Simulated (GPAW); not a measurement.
# Quasiparticle gap of GaS (P6_3/mmc) in GPAW, part 2 of 2

How does a plane-wave GW calculation on GaS (P6_3/mmc) run from the first input to the gap?

GPAW 26.7.0; LDA and many-body steps on it, plane waves. Known limits of the many-body steps: not at the basis limit; no spin-orbit coupling; coarse k mesh.

So far. Step 3 (Bands along the symmetry lines): The gap is 1.420 eV, −0.001 eV from the run before at this level. Step 4 (Empty states on the mesh, 6×6×1 mesh, 1118 bands): On this mesh the gap is 1.421 eV.

## (5) Screening and self-energy, 6×6×1 mesh, 514 bands, screening to 120 eV

Now the one-shot GW correction: screening in the RPA, then the self-energy of the levels asked for.

This step: G0W0 on LDA, plane waves, PAW.

File run.py:

```python
import json
import numpy as np
from gpaw.mpi import world
from gpaw.response.g0w0 import G0W0

gw = G0W0('full.gpw',
    filename='gw',
    kpts=[0, 6],
    bands=(16, 20),
    ecut=120,
    nbands=514,
    integrate_gamma='WS',
    ppa=True)
gw.calculate()
res = {mode: {k: v for k, v in r.items() if k != 'sigma_eskwn'}
       for mode, r in gw.all_results.items()}

if world.rank == 0:
    with open('result.json', 'w') as f:
        json.dump(res, f, default=lambda x: x.tolist())
```

Started as:

```console
$ mpirun -n 4 gpaw python run.py
```

Numbers of over 12 decimals in the logs are rounded to 6 here.

Log:

```text
Using integrator: PointIntegrator
FrequencyGridDescriptor(from 0.000+0.000j to 0.000+27.211j eV, 2 points)
Nonperiodic BCs:  [False False False]
Using integrator: PointIntegrator
FrequencyGridDescriptor(from 0.000+0.000j to 0.000+27.211j eV, 2 points)
Nonperiodic BCs:  [False False False]
  ___  _ _ _
 |   || | | |
 | | || | | |
 |__ ||_____|
 |___|

BZ k-points: Symmetries present (total): 12

  [... matrices ...]
36 k-points: 6 x 6 x 1 Monkhorst-Pack grid + [1/12,1/12,0.000000]
7 k-points in the irreducible part of the Brillouin zone
       k-points in crystal coordinates                weights
   0:     0.00000000    0.00000000    0.00000000          1/36
   1:     0.16666667    0.00000000    0.00000000          6/36
   2:     0.33333333   -0.16666667    0.00000000          6/36
   3:     0.33333333    0.00000000    0.00000000          6/36
   4:     0.33333333    0.33333333    0.00000000          2/36
   5:     0.50000000    0.33333333    0.00000000         12/36
   6:     0.50000000    0.50000000    0.00000000          3/36

Distributing spins, k-points and bands (1 x 2 x 4) over 4 processes
Number of blocks: 1

Quasi particle states:
k-points (IBZ indices): [0, 6]
Band range: (16, 20)
  [... matrices ...]
Computational parameters:
Plane wave cut-off: 120 eV
Number of bands: 514
Coulomb cutoff: None
Broadening: 0.1 eV

fxc modes: GW
Kernel: RPA
Using Godby-Needs plasmon-pole approximation:
  Fitting energy: i*E0, E0 = 1.000 Hartree
Summing all q:

Calculating screened Coulomb potential
No Coulomb truncation
FrequencyGridDescriptor(from 0.000+0.000j to 0.000+27.211j eV, 2 points)
Removing empty qpoint cache files...

Calculating chi0 body with:
    Ground state adapter containing:
    Number of spins: 1
    Number of kpoints: 36
    Number of irreducible kpoints: 7
    Number of completely occupied states: 18
    Number of partially occupied states: 18
    Occupied states memory: 7.119140625 M / cpu

    Linear response parametrization:
    q_c: [1.3877787807814457e-17, 1.3877787807814457e-17, 0.0]
    Number of frequency points: 2
    Planewave cutoff: 120.0
    Number of bands: 514
    Number of planewaves: 525
    Broadening (eta): 1e-06
    comm.size: 4
    kncomm.size: 4
    blockcomm.size: 1

    Memory estimate of potentially large arrays:
        chi0_wGG: 8.411407 M / cpu
Integrating chi0 body.

Symmetries of q_c:
    Direct symmetries (Uq -> q): 12
    Indirect symmetries (TUq -> q): 0
In total 12 allowed symmetries.

  [... matrices ...]
7 groups of equivalent kpoints. 80.555556% reduction.

Integral kind: response function
Integrating chi0 head and wings.

Symmetries of q_c:
    Direct symmetries (Uq -> q): 12
    Indirect symmetries (TUq -> q): 0
In total 12 allowed symmetries.

  [... matrices ...]
7 groups of equivalent kpoints. 80.555556% reduction.

Integral kind: response function wings

Calculating chi0 body with:
    Ground state adapter containing:
    Number of spins: 1
    Number of kpoints: 36
    Number of irreducible kpoints: 7
    Number of completely occupied states: 18
    Number of partially occupied states: 18
[... the further q-points ...]

Results:
f:      Occupation numbers
eps:     KS-eigenvalues [eV]
vxc:     KS vxc [eV]
exx:     Exact exchange [eV]
sigma:   Self-energies [eV]
dsigma:  Self-energy derivatives
Z:       Renormalization factors
qp:      QP-energies [eV]

k-point 0 (0): (0.000, 0.000, 0.000)                GW
band       f     eps     vxc     exx   sigma  dsigma       Z      qp
                                                                   GW
  16   1.000   2.797 -16.338 -18.638   1.670  -0.295   0.772   2.311
  17   1.000   4.257 -15.489 -17.281   1.216  -0.287   0.777   3.809
  18   0.000   5.683 -15.242 -10.551  -3.438  -0.254   0.797   6.682
  19   0.000   6.430 -15.482 -10.670  -3.578  -0.264   0.791   7.406

k-point 1 (6): (0.500, 0.500, 0.000)                GW
band       f     eps     vxc     exx   sigma  dsigma       Z      qp
                                                                   GW
  16   1.000   1.999 -13.078 -15.279   1.588  -0.276   0.784   1.518
  17   1.000   2.584 -13.853 -15.901   1.461  -0.280   0.781   2.125
  18   0.000   5.678 -11.862  -7.775  -3.475  -0.246   0.803   6.169
  19   0.000   5.737 -13.713  -9.175  -3.360  -0.248   0.801   6.681
```

Wall time 8.4 min (4 MPI ranks of Arm Neoverse V1, shared host); peak memory 2.9 GiB; 34 min of CPU time.

This step gave:

| Property | Result |
| --- | --- |
| G0W0 gap on the points computed | 2.360 eV |
| least direct G0W0 gap on the computed points | 2.872 eV |
| Z at the valence top | 0.7767 |
| Z at the conduction bottom | 0.8026 |
| starting gap on the mesh | 1.421 eV |
| k of the valence top | 0, 0, 0 |
| k of the conduction bottom | 0.5, 0.5, 0 |

The gap on the mesh goes from 1.42 eV to 2.36 eV, a correction of +0.94 eV.

Limits: finite bands, cutoff and mesh; no spin-orbit coupling; coarse k mesh. v1 is the top filled band, c1 the lowest empty one. Levels before and after the correction, in eV, zero at the valence-band top of each column:

```
           conduction bottom  valence top
Kohn-Sham               1.42         0.00
     G0W0               2.36         0.00
```

```
                    level  energy (eV)
Kohn-Sham            Γ v2       -1.460
Kohn-Sham            Γ v1        0.000
Kohn-Sham            Γ c1        1.426
Kohn-Sham            Γ c2        2.173
Kohn-Sham  (0.5 0.5 0) v2       -2.258
Kohn-Sham  (0.5 0.5 0) v1       -1.673
Kohn-Sham  (0.5 0.5 0) c1        1.421
Kohn-Sham  (0.5 0.5 0) c2        1.480
     G0W0            Γ v2       -1.498
     G0W0            Γ v1        0.000
     G0W0            Γ c1        2.872
     G0W0            Γ c2        3.596
     G0W0  (0.5 0.5 0) v2       -2.291
     G0W0  (0.5 0.5 0) v1       -1.684
     G0W0  (0.5 0.5 0) c1        2.360
     G0W0  (0.5 0.5 0) c2        2.871
```

## (6) Where the time went

Times are wall times on 4 MPI ranks of Arm Neoverse V1, shared host, good to a factor of about two.

```
                          step     time  share  memory (GiB)
                  ground state     14 s    2 %          0.78
bands along the symmetry lines     39 s    6 %          0.99
      empty states on the mesh    2 min   18 %           5.0
     screening and self-energy  8.4 min   74 %           2.9
```

## (7) Results

- LDA gap: 1.42 eV, indirect (only 6 meV under the direct gap)
- G0W0 gap on the mesh: 2.36 eV
- GW settings: 6×6×1 mesh, 514 bands, screening to 120 eV, Godby-Needs plasmon pole
- known limits: not at the basis limit; no spin-orbit coupling; coarse k mesh

G0W0 moves the gap on the mesh from 1.42 eV to 2.36 eV (+0.94 eV), with Z of 0.78 and 0.80 at the edges. Only 2 of the mesh's irreducible points were corrected, so a valley elsewhere could overtake. The dearest step here is «screening and self-energy». Against experiment, by G0W0@LDA: the direct gap of 2.87 eV lies −0.18 eV from the measured 3.05 eV (direct, 77 K, quoted 2022); the gap of 2.36 eV lies −0.22 eV from the measured 2.58 eV (transport, 300 K, 2024); the gap of 2.36 eV lies −0.16 eV from the measured 2.52 eV (optical, 2022). An exciton line or allowed optical edge lies below the quasiparticle gap by the binding energy; a forbidden edge can push the onset above it. The calculation has static nuclei and no excitons; a measured gap holds zero-point and thermal motion, which mostly lowers it. Bands and cutoff are finite, so the gap is not at the basis limit. The miss can reach some tenths of an eV and take either sign; the mesh is an error of its own. These stock PAW sets were not made for GW; the filled d or f shell of Ga lies in the frozen core, which bears on start and correction. In the G0W0 run levels were corrected at 2 k points alone, so a gap called «on the mesh» is the least over those, and an edge elsewhere would be missed. The 6×6×1 mesh is coarse for this cell, which bears on the long-range parts of exchange and screening. The many-body steps are scalar-relativistic: spin-orbit coupling is not in them.

[Paths, hosts, dates, memory and timing lines, banners, echoed tables and standing remarks are left out of the program output.]

[Logs are printed without paths, hosts, clocks, repeated set-up lines and the standing remarks that a program may print on its own settings, such as how far it seeks lower states.]

[Runs of the session that timed out or met a known fault of the program may be left out.]

[Hosts, paths, dates, database ids (printed as entryN), source tags and the programs' standing remarks are cut or masked in the printed files.]
